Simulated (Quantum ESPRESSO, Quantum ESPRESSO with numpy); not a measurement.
# GaN: band edges against volume, part 2 of 2

How do the gap and the masses of GaN follow its volume? The cell was relaxed beforehand at this level; its volume lies 4.0 % over that of the starting entry.

Quantum ESPRESSO 7.5; DFT PBE, scalar-relativistic, plane waves, PseudoDojo norm-conserving pseudopotentials, table sr-pbe-0.4.1-standard.

So far, gap (eV): step 4 (band edges, V/V0 = 1) 1.74; step 8 (cell volume +2.0 %) 1.61; step 10 (cell volume -4.0 %) 2.02; step 12 (cell volume +4.0 %) 1.48; step 14 (cell volume -6.0 %) 2.16.

The database entry behind the starting cell differs from later determinations by our own check (about 0.3 % short, ideal inner coordinate), so it need not match the best structure at ambient conditions.

## Step 15: Cell, V/V0 = 1.06

The cell differs from the one that the last finished run ended in (a 3.153 → 3.282 Å, b 3.153 → 3.282 Å, c 5.137 → 5.347 Å).

relax.in

```
&control
   calculation = 'vc-relax'
   prefix = 'x'
   outdir = './tmp'
   pseudo_dir = './pseudo'
   tprnfor = .true.
   tstress = .true.
   forc_conv_thr = 1.5d-04
   etot_conv_thr = 1.0d-06
   nstep = 40
/
&system
   ibrav = 0
   nat = 4
   ntyp = 2
   ecutwfc = 84.0
   occupations = 'smearing'
   smearing = 'gaussian'
   degauss = 0.001
/
&electrons
   conv_thr = 1.0d-10
   mixing_beta = 0.7
   electron_maxstep = 100
/
&ions
/
&cell
   press_conv_thr = 0.1
   cell_dofree = 'shape'
/
ATOMIC_SPECIES
 Ga     69.7230  Ga.upf
 N      14.0070  N.upf
CELL_PARAMETERS angstrom
     3.282328002    0.000000000    0.000000000
    -1.641164001    2.842579433    0.000000000
     0.000000000    0.000000000    5.346669128
ATOMIC_POSITIONS crystal
 Ga     0.333333333   0.666666667  -0.000867142
 Ga     0.666666667   0.333333333   0.499132858
 N      0.333333333   0.666666667   0.375867142
 N      0.666666667   0.333333333   0.875867142
K_POINTS automatic
 9 9 4 0 0 0
```

Launch:

```bash
> OMP_NUM_THREADS=1 mpirun -n 8 pw.x -nk 8 -in relax.in > relax.out
```

The job ended after 31 s (8 MPI ranks of Arm Neoverse V2, shared host; peak memory 0.37 GiB).

The pressure is -8.81 GPa.

## Step 16: Band edges, V/V0 = 1.06

bands.in

```
&control
  verbosity = 'high'
   calculation = 'bands'
   prefix = 'x'
   outdir = './tmp'
   pseudo_dir = './pseudo'
/
&system
  nbnd = 28
   ibrav = 0
   nat = 4
   ntyp = 2
   ecutwfc = 84.0
   occupations = 'smearing'
   smearing = 'gaussian'
   degauss = 0.001
/
&electrons
  diago_full_acc = .true.
  diago_thr_init = 1.0d-9
   conv_thr = 1.0d-10
   mixing_beta = 0.7
   electron_maxstep = 100
/
ATOMIC_SPECIES
 Ga     69.7230  Ga.upf
 N      14.0070  N.upf
CELL_PARAMETERS angstrom
     3.282113555    0.000000000    0.000000000
    -1.641056778    2.842393717    0.000000000
     0.000000000    0.000000000    5.347367831
ATOMIC_POSITIONS crystal
 Ga     0.333333333   0.666666667  -0.000935737
 Ga     0.666666667   0.333333333   0.499064263
 N      0.333333333   0.666666667   0.375935737
 N      0.666666667   0.333333333   0.875935737
K_POINTS crystal
 106
   0.000000000  0.000000000  0.000000000 1
   0.004178917 -0.002089458  0.000000000 1
   0.000000000  0.003619048  0.000000000 1
   0.000000000  0.000000000  0.006808480 1
   0.002954940  0.001081583  0.000000000 1
   0.002954940 -0.004036524  0.000000000 1
   0.002954940 -0.001477470  0.004814323 1
   0.002954940 -0.001477470 -0.004814323 1
      [... 98 more points cut here ...]
```

Launch:

```bash
> OMP_NUM_THREADS=1 mpirun -n 8 pw.x -nk 8 -in bands.in > bands.out
```

It took 13 s on 8 MPI ranks; peak memory 0.37 GiB.

Principal masses from central differences at 0.008 and 0.03 1/Å; none where several bands meet, where no mass tensor could be fitted or where the gap at the point is too small for a parabola; 0.04 and 0.08 1/Å away from Γ, extrapolated to zero step, since the plane-wave count jumps with k. Band extrema:

| band | point | k1 | k2 | k3 | valleys in the zone | degeneracy | E - E_VBM (eV) | direct gap there (eV) | m1 (m_e) | m2 (m_e) | m3 (m_e) | DOS mass of one valley (m_e) | conductivity mass (m_e) | non-parabolicity (1/eV) |
| --- | --- | --- | --- | --- | --- | --- | --- | --- | --- | --- | --- | --- | --- | --- |
| conduction | Γ | 0 | 0 | 0 | 1 | 1 | 1.351 | 1.351 | 0.118 | 0.131 | 0.131 | 0.126 | 0.126 | 0.72 |
| valence | Γ | 0 | 0 | 0 | 1 | 2 | 0 | 1.351 | - | - | - | - | - | - |

The gap is 1.351 eV, -392 meV against the first member of the series.

## Step 17: Cell, V/V0 = 0.91

The cell differs from the one that the last finished run ended in (a 3.282 → 3.120 Å, b 3.282 → 3.120 Å, c 5.347 → 5.082 Å).

relax.in: that of step 15 with these lines changed.

```diff
@@ -35,5 +35,5 @@
 CELL_PARAMETERS angstrom
-     3.282328002    0.000000000    0.000000000
-    -1.641164001    2.842579433    0.000000000
-     0.000000000    0.000000000    5.346669128
+     3.119563427    0.000000000    0.000000000
+    -1.559781714    2.701621177    0.000000000
+     0.000000000    0.000000000    5.081537694
 ATOMIC_POSITIONS crystal
```

Launch:

```bash
> OMP_NUM_THREADS=1 mpirun -n 8 pw.x -nk 8 -in relax.in > relax.out
```

Wall time 31 s (8 MPI ranks); peak memory 0.37 GiB.

The pressure is 20.06 GPa.

## Step 18: Band edges, V/V0 = 0.91

bands.in

```
&control
  verbosity = 'high'
   calculation = 'bands'
   prefix = 'x'
   outdir = './tmp'
   pseudo_dir = './pseudo'
/
&system
  nbnd = 28
   ibrav = 0
   nat = 4
   ntyp = 2
   ecutwfc = 84.0
   occupations = 'smearing'
   smearing = 'gaussian'
   degauss = 0.001
/
&electrons
  diago_full_acc = .true.
  diago_thr_init = 1.0d-9
   conv_thr = 1.0d-10
   mixing_beta = 0.7
   electron_maxstep = 100
/
ATOMIC_SPECIES
 Ga     69.7230  Ga.upf
 N      14.0070  N.upf
CELL_PARAMETERS angstrom
     3.119265408    0.000000000    0.000000000
    -1.559632704    2.701363085    0.000000000
     0.000000000    0.000000000    5.082508736
ATOMIC_POSITIONS crystal
 Ga     0.333333333   0.666666667  -0.000706183
 Ga     0.666666667   0.333333333   0.499293817
 N      0.333333333   0.666666667   0.375706183
 N      0.666666667   0.333333333   0.875706183
K_POINTS crystal
 106
   0.000000000  0.000000000  0.000000000 1
   0.003971572 -0.001985786  0.000000000 1
   0.000000000  0.003439482  0.000000000 1
   0.000000000  0.000000000  0.006471251 1
   0.002808326  0.001027918  0.000000000 1
   0.002808326 -0.003836244  0.000000000 1
   0.002808326 -0.001404163  0.004575866 1
   0.002808326 -0.001404163 -0.004575866 1
      [... 98 more points cut here ...]
```

Launch:

```bash
> OMP_NUM_THREADS=1 mpirun -n 8 pw.x -nk 8 -in bands.in > bands.out
```

The job ended after 11 s (8 MPI ranks; peak memory 0.37 GiB; 90 s of CPU time).

Principal masses from central differences at 0.008 and 0.03 1/Å; none where several bands meet, where no mass tensor could be fitted or where the gap at the point is too small for a parabola; 0.04 and 0.08 1/Å away from Γ, extrapolated to zero step, since the plane-wave count jumps with k. Band extrema:

| band | point | k1 | k2 | k3 | valleys in the zone | degeneracy | E - E_VBM (eV) | direct gap there (eV) | m1 (m_e) | m2 (m_e) | m3 (m_e) | DOS mass of one valley (m_e) | conductivity mass (m_e) | non-parabolicity (1/eV) |
| --- | --- | --- | --- | --- | --- | --- | --- | --- | --- | --- | --- | --- | --- | --- |
| conduction | Γ | 0 | 0 | 0 | 1 | 1 | 2.383 | 2.383 | 0.189 | 0.211 | 0.211 | 0.203 | 0.203 | - |
| valence | Γ | 0 | 0 | 0 | 1 | 2 | 0 | 2.383 | - | - | - | - | - | - |

The gap is 2.383 eV, +639 meV against the first member of the series.

## Step 19: Cell, V/V0 = 0.88

The cell differs from the one that the last finished run ended in (a 3.119 → 3.085 Å, b 3.119 → 3.085 Å, c 5.083 → 5.025 Å).

relax.in: that of step 17 with these lines changed.

```diff
@@ -35,5 +35,5 @@
 CELL_PARAMETERS angstrom
-     3.119563427    0.000000000    0.000000000
-    -1.559781714    2.701621177    0.000000000
-     0.000000000    0.000000000    5.081537694
+     3.084898742    0.000000000    0.000000000
+    -1.542449371    2.671600679    0.000000000
+     0.000000000    0.000000000    5.025071491
 ATOMIC_POSITIONS crystal
```

Launch:

```bash
> OMP_NUM_THREADS=1 mpirun -n 8 pw.x -nk 8 -in relax.in > relax.out
```

Wall time 30 s (8 MPI ranks); peak memory 0.37 GiB; 4 min of CPU time.

The pressure is 29.24 GPa.

## Step 20: Band edges, V/V0 = 0.88

bands.in

```
&control
  verbosity = 'high'
   calculation = 'bands'
   prefix = 'x'
   outdir = './tmp'
   pseudo_dir = './pseudo'
/
&system
  nbnd = 28
   ibrav = 0
   nat = 4
   ntyp = 2
   ecutwfc = 84.0
   occupations = 'smearing'
   smearing = 'gaussian'
   degauss = 0.001
/
&electrons
  diago_full_acc = .true.
  diago_thr_init = 1.0d-9
   conv_thr = 1.0d-10
   mixing_beta = 0.7
   electron_maxstep = 100
/
ATOMIC_SPECIES
 Ga     69.7230  Ga.upf
 N      14.0070  N.upf
CELL_PARAMETERS angstrom
     3.084320666    0.000000000    0.000000000
    -1.542160333    2.671100051    0.000000000
     0.000000000    0.000000000    5.026955306
ATOMIC_POSITIONS crystal
 Ga     0.333333333   0.666666667  -0.000630311
 Ga     0.666666667   0.333333333   0.499369689
 N      0.333333333   0.666666667   0.375630311
 N      0.666666667   0.333333333   0.875630311
K_POINTS crystal
 106
   0.000000000  0.000000000  0.000000000 1
   0.003927079 -0.001963540  0.000000000 1
   0.000000000  0.003400950  0.000000000 1
   0.000000000  0.000000000  0.006400518 1
   0.002776864  0.001016403  0.000000000 1
   0.002776864 -0.003793267  0.000000000 1
   0.002776864 -0.001388432  0.004525850 1
   0.002776864 -0.001388432 -0.004525850 1
      [... 98 more points cut here ...]
```

Launch:

```bash
> OMP_NUM_THREADS=1 mpirun -n 8 pw.x -nk 8 -in bands.in > bands.out
```

Elapsed: 12 s, on 8 MPI ranks; peak memory 0.37 GiB.

Principal masses from central differences at 0.008 and 0.03 1/Å; none where several bands meet, where no mass tensor could be fitted or where the gap at the point is too small for a parabola; 0.04 and 0.08 1/Å away from Γ, extrapolated to zero step, since the plane-wave count jumps with k. Band extrema:

| band | point | k1 | k2 | k3 | valleys in the zone | degeneracy | E - E_VBM (eV) | direct gap there (eV) | m1 (m_e) | m2 (m_e) | m3 (m_e) | DOS mass of one valley (m_e) | conductivity mass (m_e) | non-parabolicity (1/eV) |
| --- | --- | --- | --- | --- | --- | --- | --- | --- | --- | --- | --- | --- | --- | --- |
| conduction | Γ | 0 | 0 | 0 | 1 | 1 | 2.609 | 2.609 | 0.204 | 0.228 | 0.228 | 0.219 | 0.219 | - |
| valence | Γ | 0 | 0 | 0 | 1 | 2 | 0 | 2.609 | - | - | - | - | - | - |

The gap is 2.609 eV, +866 meV against the first member of the series.

## Step 21: The series

This step: DFT PBE, scalar-relativistic, plane waves, PseudoDojo norm-conserving pseudopotentials, table sr-pbe-0.4.1-standard (Quantum ESPRESSO with numpy post-processing).

Volume imposed, shape and ions relaxed. Series, by row:

| V/V0 | strain of the first free axis | strain of the second free axis | pressure (GPa) | volume (Å³/atom) | gap (eV) | VBM | CBM | electron conductivity mass (m_e) | hole conductivity mass (m_e) | next valence level below the top (eV) |
| --- | --- | --- | --- | --- | --- | --- | --- | --- | --- | --- |
| 0.88 | - | - | 29.24 | 10.35 | 2.609 | Γ | Γ | 0.219 | 1.5 | 0.0594 |
| 0.91 | - | - | 20.06 | 10.71 | 2.383 | Γ | Γ | 0.203 | 1.53 | 0.0515 |
| 0.94 | - | - | 12.27 | 11.06 | 2.162 | Γ | Γ | 0.187 | 1.57 | 0.0455 |
| 0.96 | - | - | 7.74 | 11.29 | 2.02 | Γ | Γ | 0.177 | 1.58 | 0.0411 |
| 0.98 | - | - | 3.67 | 11.53 | 1.881 | Γ | Γ | 0.166 | 1.6 | 0.037 |
| 1 | - | - | 0.02 | 11.77 | 1.744 | Γ | Γ | 0.156 | 1.61 | 0.0345 |
| 1.02 | - | - | -3.25 | 12 | 1.609 | Γ | Γ | 0.146 | 1.63 | 0.0325 |
| 1.04 | - | - | -6.18 | 12.24 | 1.478 | Γ | Γ | 0.136 | 1.66 | 0.0306 |
| 1.06 | - | - | -8.81 | 12.47 | 1.351 | Γ | Γ | 0.126 | 1.66 | 0.027 |

## Step 22: Outcome

- V/V0 = 0.88: gap 2.609 eV, electron conductivity mass 0.219 mₑ, pressure 29.2 GPa
- V/V0 = 0.91: gap 2.383 eV, electron conductivity mass 0.203 mₑ, pressure 20.1 GPa
- V/V0 = 0.94: gap 2.162 eV, electron conductivity mass 0.187 mₑ, pressure 12.3 GPa
- V/V0 = 0.96: gap 2.020 eV, electron conductivity mass 0.177 mₑ, pressure 7.7 GPa
- V/V0 = 0.98: gap 1.881 eV, electron conductivity mass 0.166 mₑ, pressure 3.7 GPa
- V/V0 = 1: gap 1.744 eV, electron conductivity mass 0.156 mₑ, pressure 0.0 GPa
- V/V0 = 1.02: gap 1.609 eV, electron conductivity mass 0.146 mₑ, pressure -3.2 GPa
- V/V0 = 1.04: gap 1.478 eV, electron conductivity mass 0.136 mₑ, pressure -6.2 GPa
- V/V0 = 1.06: gap 1.351 eV, electron conductivity mass 0.126 mₑ, pressure -8.8 GPa

What this shows: A parabola through the 5 volumes nearest rest with the conduction minimum at Γ gives dE_g/dlnV = -6.77 eV at V/V0 = 1, and the pressures give a bulk modulus of 173 GPa there, so the gap moves by 39 meV/GPa. The structure type is kept, and no dislocations or phase changes relieve the strain. Masses in the series are curvatures where the edge is a single band and thermal averages where it is degenerate or crowded, so they are not all alike in kind. Semilocal functionals usually give gaps that are too small, and light masses that are too light along with them. Spin–orbit coupling is left out, which can shift and split bands of the heavier elements.

[Launcher and loader lines and one remark on files are left out of these logs.]

[Logs are printed without paths, hosts, clocks, repeated set-up lines and the standing remarks that a program may print on its own settings, such as how far it seeks lower states.]

[Hosts, paths, dates, database ids (printed as entryN), source tags and the programs' standing remarks are cut or masked in the printed files.]
